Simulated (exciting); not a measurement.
## Core excitons at the Cl K edge of RbCl

Wanted: the near-edge spectrum and the bound core excitons at the Cl K edge of RbCl.

Main program and level: exciting sodium; X-ray absorption, core-level Bethe-Salpeter equation, exchange and statically screened direct term, Tamm-Dancoff, all-electron LAPW+lo LDA.

### Step 1. Set-up

Symmetry: Pm-3m, No. 221, cubic system. Conventional cell: a = 3.740 Å, b = 3.740 Å, c = 3.740 Å, α = 90.00°, β = 90.00°, γ = 90.00°. Nearest to Rb lie 8 Cl at 3.24 Å. Nearest to Cl lie 8 Rb at 3.24 Å. Farther neighbours and most contacts between anions are not listed.

Coordinates:

```xyz
2
Lattice="3.7400 0.0000 0.0000 0.0000 3.7400 0.0000 0.0000 0.0000 3.7400" Properties=species:S:1:pos:R:3 pbc="T T T"
Rb    0.0000    0.0000    0.0000
Cl    1.8700    1.8700    1.8700
```

Differences between curves are given as r.m.s. difference over r.m.s. height.

### Step 2. Ground state

The species files are the program's own, with muffin-tin radii set in the input.

File input.xml:

```
<input>
  <title>RbCl</title>
  <structure speciespath="." autormt="false" epslat="1.0e-5">
    <crystal>
      <basevect>7.0675757048 0.0000000000 0.0000000000</basevect>
      <basevect>0.0000000000 7.0675757048 0.0000000000</basevect>
      <basevect>0.0000000000 0.0000000000 7.0675757048</basevect>
    </crystal>
    <species speciesfile="Rb.xml" rmt="2.464">
      <atom coord="0.0000000000 0.0000000000 0.0000000000"/>
    </species>
    <species speciesfile="Cl.xml" rmt="2.300">
      <atom coord="0.5000000000 0.5000000000 0.5000000000"/>
    </species>
  </structure>
  <groundstate do="fromscratch" xctype="LDA_PW" ngridk="4 4 4" rgkmax="7" gmaxvr="14" nempty="8" swidth="0.001" maxscl="100" epsengy="1e-5"/>
</input>
```

Run with:

```
OMP_NUM_THREADS=1 mpirun -n 2 exciting
```

The program printed:

```text
EXCITING SODIUM started
********************************************************************************
* Ground-state run starting from atomic densities                              *
********************************************************************************
+ Starting initialization                                                      +
 Lattice vectors (cartesian) :
      7.0675757048      0.0000000000      0.0000000000
      0.0000000000      7.0675757048      0.0000000000
      0.0000000000      0.0000000000      7.0675757048
 Reciprocal lattice vectors (cartesian) :
      0.8890156356      0.0000000000      0.0000000000
      0.0000000000      0.8890156356      0.0000000000
      0.0000000000      0.0000000000      0.8890156356
 Unit cell volume                           :     353.0298331819
 Brillouin zone volume                      :       0.7026324410
 Species :    1 (Rb)
     parameters loaded from                 :    Rb.xml
     name                                   :    rubidium
     nuclear charge                         :     -37.00000000
     electronic charge                      :      37.00000000
     atomic mass                            :  155798.26850000
     muffin-tin radius                      :       2.46400000
     # of radial points in muffin-tin       :     400
     atomic positions (lattice) :
       1 :   0.00000000  0.00000000  0.00000000
 Species :    2 (Cl)
     parameters loaded from                 :    Cl.xml
     name                                   :    chlorine
     nuclear charge                         :     -17.00000000
     electronic charge                      :      17.00000000
     atomic mass                            :   64626.31859000
     muffin-tin radius                      :       2.30000000
     # of radial points in muffin-tin       :     300
     atomic positions (lattice) :
       1 :   0.50000000  0.50000000  0.50000000
 Total number of atoms per unit cell        :       2
 Spin treatment                             :    spin-unpolarised
 Number of Bravais lattice symmetries       :      48
 Number of crystal symmetries               :      48
 k-point grid                               :       4    4    4
 Total number of k-points                   :      10
 k-point set is reduced with crystal symmetries
 R^MT_min * |G+k|_max (rgkmax)              :       7.00000000
 Species with R^MT_min                      :       2 (Cl)
 Maximum |G+k| for APW functions            :       3.04347826
 Maximum |G| for potential and density      :      14.00000000
 G-vector grid sizes                        :      32    32    32
 Total number of G-vectors                  :   16279
 Maximum angular momentum used for
     APW functions                          :       8
     computing H and O matrix elements      :       8
     potential and density                  :       8
     inner part of muffin-tin               :       2
 Total nuclear charge                       :     -54.00000000
 Total electronic charge                    :      54.00000000
 Total core charge                          :      38.00000000
 Total valence charge                       :      16.00000000
 Number of empty states                     :       8
 Total number of valence states             :      17
 Maximum Hamiltonian size                   :     187
 Maximum number of plane-waves              :     175
 Total number of local-orbitals             :      12
 Exchange-correlation type                  :       3
     Perdew-Wang, Phys. Rev. B 45, 13244 (1992)
 Smearing scheme                            :    Gaussian
 Smearing width                             :       0.00100000
 Using multisecant Broyden potential mixing
+ Ending initialization                                                        +
********************************************************************************
* Groundstate module started                                                   *
********************************************************************************
 Output level for this task is set to normal
+ Self-consistent loop started                                                 +
 Density and potential initialised from atomic data
+ SCF iteration number :    1                                                  +
 Total energy                               :     -3437.63987150
 _______________________________________________________________
 Fermi energy                               :         0.11843265
 Kinetic energy                             :      3524.64453340
 Coulomb energy                             :     -6838.02043100
 Exchange energy                            :      -119.54378183
 Correlation energy                         :        -4.72019208
 DOS at Fermi energy (states/Ha/cell)       :         0.00000000
 Electron charges :
     core                                   :        38.00000000
     core leakage                           :         0.00020773
     valence                                :        16.00000000
     interstitial                           :         2.75833259
     charge in muffin-tin spheres :
                  atom     1    Rb          :        35.12686087
                  atom     2    Cl          :        16.11480654
     total charge in muffin-tins            :        51.24166741
     total charge                           :        54.00000000
 Estimated fundamental gap                  :         0.23122436
        valence-band maximum at    1      0.0000  0.0000  0.0000
     conduction-band minimum at    1      0.0000  0.0000  0.0000
[... further iterations ...]
| Convergence targets achieved. Performing final SCF iteration                 +
 Total energy                               :     -3438.28161244
 _______________________________________________________________
 Fermi energy                               :         0.14060423
 Kinetic energy                             :      3523.82971403
 Coulomb energy                             :     -6837.89660385
 Exchange energy                            :      -119.49712263
 Correlation energy                         :        -4.71759999
 DOS at Fermi energy (states/Ha/cell)       :         0.00000000
 Electron charges :
     core                                   :        38.00000000
     core leakage                           :         0.00020474
     valence                                :        16.00000000
     interstitial                           :         2.87546447
     charge in muffin-tin spheres :
                  atom     1    Rb          :        35.19453110
                  atom     2    Cl          :        15.93000443
     total charge in muffin-tins            :        51.12453553
     total charge                           :        54.00000000
 Estimated fundamental gap                  :         0.19641306
        valence-band maximum at    6      0.5000  0.5000  0.0000
     conduction-band minimum at    1      0.0000  0.0000  0.0000
+ Self-consistent loop stopped                                                 +
 STATE.OUT is written
********************************************************************************
* Groundstate module stopped                                                   *
********************************************************************************
 Total time spent (seconds)                 :         9.39
- CAUTION! Warnings have been written in file WARNING.OUT !                    -
| EXCITING SODIUM stopped                                                      =
```

Wall time 10 s (2 MPI ranks of Arm Neoverse V2, shared host).

The warnings file holds hints only, no warning.

The mesh shows a gap of 5.34 eV. Core levels (Dirac, from the valence top):

| atom | level | energy (eV) |
| --- | --- | --- |
| Cl | 1s1/2 | -2732.3 |
| Cl | 2s1/2 | -242.5 |
| Cl | 2p1/2 | -183.5 |
| Cl | 2p3/2 | -181.8 |

### Step 3. A richer basis for the empty states

Each species file gets more local orbitals, built from u and its energy derivative at 0.15 Ha and u at 0.9 Ha.

input.xml is that of step 2.

File SPECIES.xml, added lines:

```
<lo l="L">  <!-- L = 0, 1, 2 -->
  <wf matchingOrder="0" trialEnergy="0.1500" searchE="false"/>
  <wf matchingOrder="1" trialEnergy="0.1500" searchE="false"/>
  <wf matchingOrder="0" trialEnergy="0.9000" searchE="false"/>
</lo>
```

Run with:

```
OMP_NUM_THREADS=1 mpirun -n 2 exciting
```

The program printed:

```text
EXCITING SODIUM started
********************************************************************************
* Ground-state run starting from atomic densities                              *
********************************************************************************
+ Starting initialization                                                      +
[... lattice and species ...]
 Spin treatment                             :    spin-unpolarised
 Number of Bravais lattice symmetries       :      48
[...]
+ Self-consistent loop stopped                                                 +
 STATE.OUT is written
********************************************************************************
* Groundstate module stopped                                                   *
********************************************************************************
 Total time spent (seconds)                 :        10.40
- CAUTION! Warnings have been written in file WARNING.OUT !                    -
| EXCITING SODIUM stopped                                                      =
[key lines of the parts left out:]
Total energy                               :     -3438.28183161
Fermi energy                               :         0.14037715
```

The job ended after 12 s (2 MPI ranks).

Against the first ground state the total energy moves by -3 meV an atom and the gap by -0.04 eV.

(Part 1 of 2 ends here.)

[Banner, clock and machine lines of the logs are left out without a mark of their own.]

[Logs are printed without paths, hosts, clocks, repeated set-up lines and the standing remarks that a program may print on its own settings, such as how far it seeks lower states.]

[Hosts, paths, dates, database ids (printed as entryN), source tags and the programs' standing remarks are cut or masked in the printed files.]
